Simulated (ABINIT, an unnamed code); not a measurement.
# Excitons of LiBH4 (F-43m) on ever denser meshes, part 3 of 3

Aim: the absorption spectrum of LiBH4 (F-43m) with electron-hole interaction, and what each part of the kernel does.

ABINIT 10.8.3.22 (patched build) and the unnamed code; PBEsol and many-body steps on it, plane waves. Known limits of the many-body steps: not at the basis limit; coarse k mesh; bindings not settled in the k mesh.

So far. Step 13 (Empty states on the mesh, 8×8×8 mesh, 23 bands): On this mesh the gap is 6.018 eV.

### Step 14. Denser, shifted k mesh (8×8×8)

This step: Bethe-Salpeter equation on PBEsol with a scissors shift, plane waves, norm-conserving pseudopotentials.

Input file run.abi:

```
acell 3*1.0 Angstrom
rprim 
  0.000000000000 2.855319000000 2.855319000000
  2.855319000000 0.000000000000 2.855319000000
  2.855319000000 2.855319000000 -0.000000000000
ntypat 3
znucl 3 5 1
natom 6
typat 1 2 3 3 3 3
xred 
  0.000000000000 0.000000000000 0.000000000000
  0.500000000000 0.500000000000 0.500000000000
  0.376786667500 0.376786667500 0.376786667500
  0.869639997500 0.376786667500 0.376786667500
  0.376786667500 0.376786667500 0.869639997500
  0.376786667500 0.869639997500 0.376786667500
pp_dirpath "pseudos"
pseudos "Li.upf, B.upf, H.upf"
ecut 34
ngkpt 8 8 8
nshiftk 1
shiftk 0.11 0.21 0.31
kptopt 3
chksymbreak 0
istwfk *1
occopt 1
irdwfk 1
optdriver 99
bs_calctype 1
mbpt_sciss 2.422 eV
bs_loband 3
nband 9
bs_exchange_term 1
bs_coulomb_term 21
bs_coupling 0
bs_algorithm 2
bs_freq_mesh 0 15 0.1 eV
zcut 0.15 eV
ecuteps 3
ecutwfn 17
inclvkb 2
mdf_epsinf 3.03
irdden 1
bs_haydock_niter 300
bs_haydock_tol -0.02 0
indata_prefix "in"
outdata_prefix "out"
tmpdata_prefix "tmp"
```

On the command line:

```
$ abinit run.abi > log
```

Numbers of over 12 decimals in the logs are rounded to 6 here.

The log of the run:

```text
.Version 10.8.3.22 of ABINIT. v10.8.2 released Aug 2026.

 Symmetries : space group F-4 3 m (#216); Bravais cF (face-center cubic)
[... echo of the input left out ...]
== DATASET  1 ==================================================================
-   mpi_nproc: 1, omp_nthreads: -1 (-1 if OMP is not activated)

--- !DatasetInfo
iteration_state: {dtset: 1, }
dimensions: {natom: 6, nkpt: 512, mband: 9, nsppol: 1, nspinor: 1, nspden: 1, mpw: 1067, }
cutoff_energies: {ecut:  17.0, pawecutdg:  -1.0, }
[...]
0.1000   2.9046   0.0008   2.4754   0.0004   2.8075   0.0007
   0.2000   2.9054   0.0017   2.4758   0.0008   2.8083   0.0014
[...]
0.8000   2.9225   0.0069   2.4836   0.0031   2.8227   0.0058
   0.9000   2.9275   0.0078   2.4858   0.0035   2.8268   0.0066

== END DATASET(S) ==============================================================
================================================================================

 -outvars: echo values of variables after computation  --------
           etotal      0.0000000000E+00
            nband           9
             nkpt         512
          spgroup         216
 [... the other variables as echoed above ...]

 Calculation completed.
```

Numbers from this step:

```
direct gap of the transition levels : 8.742 eV
transitions in the window           : 6144
Coulomb term of one mesh cell       : 0.4684 eV
```

### Step 15. First band above the last

Edit run.abi of step 14 so:

```diff
@@ -19,6 +19,6 @@
 ecut 34
-ngkpt 8 8 8
+ngkpt 4 4 4
 nshiftk 1
-shiftk 0.11 0.21 0.31
-kptopt 3
+shiftk 0 0 0
+kptopt 1
 chksymbreak 0
@@ -30,17 +30,14 @@
 mbpt_sciss 2.422 eV
-bs_loband 3
-nband 9
+bs_loband 8
+nband 7
 bs_exchange_term 1
-bs_coulomb_term 21
+bs_coulomb_term 11
 bs_coupling 0
-bs_algorithm 2
-bs_freq_mesh 0 15 0.1 eV
+bs_algorithm 1
+bs_freq_mesh 0 12 0.1 eV
 zcut 0.15 eV
-ecuteps 3
+ecuteps 4
 ecutwfn 17
 inclvkb 2
-mdf_epsinf 3.03
-irdden 1
-bs_haydock_niter 300
-bs_haydock_tol -0.02 0
+irdscr 1
 indata_prefix "in"
```

On the command line:

```
$ abinit run.abi > log
```

The log of the run:

```text
.Version 10.8.3.22 of ABINIT. v10.8.2 released Aug 2026.

 Symmetries : space group F-4 3 m (#216); Bravais cF (face-center cubic)
================================================================================
 Values of the parameters that define the memory need of the present run
     intxc =       0    ionmov =       0      iscf =       7    lmnmax =       4
     lnmax =       4     mgfft =      30  mpssoang =       2    mqgrid =    3001
     natom =       6  nloc_mem =       1    nspden =       1   nspinor =       1
    nsppol =       1      nsym =      24    n1xccc =    2501    ntypat =       3
    occopt =       1   xclevel =       2
-    mband =           7        mffmem =           1         mkmem =           8
       mpw =        1067          nfft =       27000          nkpt =           8
================================================================================
  Rough estimation (10% accuracy) of disk space for files :
================================================================================

--------------------------------------------------------------------------------
------------- Echo of variables that govern the present computation ------------
--------------------------------------------------------------------------------
 -outvars: echo values of preprocessed input variables --------
            acell      1.8897261259E+00  1.8897261259E+00  1.8897261259E+00 Bohr

     bs_algorithm           1
     bs_freq_mesh      0.00000000E+00  4.40991866E-01  3.67493222E-03 Hartree
        bs_loband           8
      chksymbreak           0
             ecut      1.70000000E+01 Hartree
          ecuteps      4.00000000E+00 Hartree
          ecutwfn      1.70000000E+01 Hartree
-          fftalg         112
           irdscr           1
[...]
8)    -2.50000000E-01  5.00000000E-01  2.50000000E-01       0.09375

 Together with 24 symmetry operations and time-reversal symmetry
 yields    64 points in the full Brillouin Zone.

 vcoul_init : cutoff-mode = AUXILIARY_FUNCTION
 q-points for optical limit:   1
     1)      0.000010    0.000020    0.000030
 setmesh: FFT mesh size selected  =    24x   24x   24
          total number of points  =        13824

 ==== Fundamental parameters for the solution of the Bethe-Salpeter equation: ====
 Algorithm: Direct diagonalization.
 Dimension of the v, W matrices,  npweps  = 113
 Cutoff for the wavefunctions,    npwwfn  = 1067
 Number of k-points in the IBZ,   nkibz   = 8
 Highest empty band included,     nband   = 7
 === Spin UP ===
 Number of resonant transitions          0
 Lowest occupied state                   8
 Highest occupied state                  5
 Lowest unoccupied state                 6
 Highest unoccupied state                7
 Minimum frequency [eV]           Emin    =   0.00
 Maximum frequency [eV]           Emax    =  12.00
 Frequency step [eV]              dE      =   0.10
 Lorentzian broadening [eV]       eta     =   0.15
 RPA L0 with KS energies and KS wavefunctions
 Scissors operator energy [eV] =          2.42
 Local fields effects (v term) included
 Excitonic effects (W term) included
 Full W_GG' included
 W is read from an external SCR file
 Resonant-only calculation (Hermitian case)

 Calculating epsilon_Macro(q-->0,w), along the following directions:
 q = (  0.991615  0.000000  0.000000) [r.l.u.]
 q = (  0.000000  0.991615  0.000000) [r.l.u.]
 q = (  0.000000  0.000000  0.991615) [r.l.u.]
 q = (  0.000000  0.858764  0.858764) [r.l.u.]
 q = (  0.858764  0.000000  0.858764) [r.l.u.]
 q = (  0.858764  0.858764  0.000000) [r.l.u.]
 Number of electrons calculated from density =    9.9946; Expected =   10.0000
 average of density, n =  0.031811
 r_s =    1.9578
 omega_plasma =   17.2046 [eV]

. Writing resonant excitonic Hamiltonian on file out_BSR; file size=   0.00 [Gb].

--- !ERROR
message: |
    Wrong number of transitions: my_hsize= 0

--- from the log ---
Wrong number of transitions: my_hsize= 0
```

The run stopped with an error.

The program's words: Wrong number of transitions: my_hsize= 0

The fault put into this input: a window without a filled band.

### Step 16. The runs together

```
                                   run   mesh  transitions  broadening (eV)  direct gap (eV)  lowest state (eV)  binding (eV)  mesh cell's term (eV)  tallest peak (eV)  height
                              excitons  4×4×4          960             0.15            8.719              7.592         1.127                  0.981               7.60    13.4
            triplet (no exchange term)  4×4×4          768             0.15            8.719              7.474         1.245                  0.981                  -       -
                   beyond Tamm-Dancoff  4×4×4          768             0.15            8.719              7.600         1.119                  0.981               7.60    12.7
RPA with local fields (no direct term)  4×4×4          960             0.15            8.719                  -             -                      -               9.90    10.4
                       model screening  4×4×4          960             0.15            8.719                  -             -                  0.937               8.30    12.4
        denser, shifted k mesh (6×6×6)  6×6×6         3240             0.15            8.759                  -             -                  0.625               7.90    21.0
        denser, shifted k mesh (8×8×8)  8×8×8         6144             0.15            8.742                  -             -                  0.468               8.00    20.7
```

### Step 17. Outcome

| Item | Value |
| --- | --- |
| excitons | lowest state 7.592 eV (not settled in the k mesh) |
| triplet (no exchange term) | lowest state 7.474 eV (not settled in the k mesh) |
| beyond Tamm-Dancoff | lowest state 7.600 eV (not settled in the k mesh) |
| RPA with local fields (no direct term) | tallest peak 9.9 eV |
| model screening | tallest peak 8.3 eV |
| denser, shifted k mesh (6×6×6) | tallest peak 7.9 eV |
| denser, shifted k mesh (8×8×8) | tallest peak 8.0 eV |

On the 4×4×4 mesh the lowest exciton lies at 7.592 eV, 1.127 eV below the direct gap; one cell of the mesh carries a screened Coulomb term of 0.98 eV, so this binding is not shown settled. Triplet (no exchange term), against «excitons (4×4×4)»: the lowest state moves by −0.118 eV (keys changed: nband, bs_exchange_term and bs_freq_mesh). Triplets are dark. Beyond Tamm-Dancoff, against «excitons (4×4×4)»: the lowest state moves by +0.008 eV (keys changed: nband, bs_coupling and bs_freq_mesh). RPA with local fields (no direct term), against «excitons (4×4×4)»: the tallest peak goes from 7.60 eV to 9.90 eV (keys changed: bs_coulomb_term, bs_algorithm, bs_haydock_niter and bs_haydock_tol). Model screening, against «excitons (4×4×4)»: the tallest peak goes from 7.60 eV to 8.30 eV (keys changed: bs_coulomb_term, bs_algorithm, irdscr, mdf_epsinf, irdden, bs_haydock_niter and bs_haydock_tol). Denser, shifted k mesh (6×6×6), against «model screening (4×4×4)»: the tallest peak goes from 8.30 eV to 7.90 eV (keys changed: ngkpt, shiftk, kptopt and ecuteps). Denser, shifted k mesh (8×8×8), against «denser, shifted k mesh (6×6×6)»: the tallest peak goes from 7.90 eV to 8.00 eV (keys changed: ngkpt, nband and the band window). For «beyond Tamm-Dancoff» the program prints the energy to 0.01 eV alone, so further digits and smaller shifts mean nothing. A rigid shift treats all transitions alike. In the G0W0 table the openings from the upper filled bands to the empty bands at the same k run from +2.46 to +2.68 eV (median +2.65), where the shift is +2.42 eV, so peaks stand off by such differences. Lines within a few meV of each other can be one level split by numerical noise, or distinct levels. Screening is static and electronic alone, and only transitions inside the band window count. The 4×4×4 mesh is coarse for this cell, which bears on the long-range parts of exchange and screening.

[Paths, hosts, dates, memory and timing lines, banners, echoed tables and standing remarks are left out of the program output.]

[Logs are printed without paths, hosts, clocks, repeated set-up lines and the standing remarks that a program may print on its own settings, such as how far it seeks lower states.]

[Runs of the session that timed out or met a known fault of the program may be left out.]

[Hosts, paths, dates, database ids (printed as entryN), source tags and the programs' standing remarks are cut or masked in the printed files.]

[G0W0 gaps are taken among the corrected bands and points alone; a level outside them can change the order at an edge.]

[Where the unnamed code stands beside ABINIT at settings called matched, ABINIT's density can come from a denser mesh and the files from another edition; pairs whose starting gaps differed by over 0.03 eV were left out, so agreement reads better than it is.]
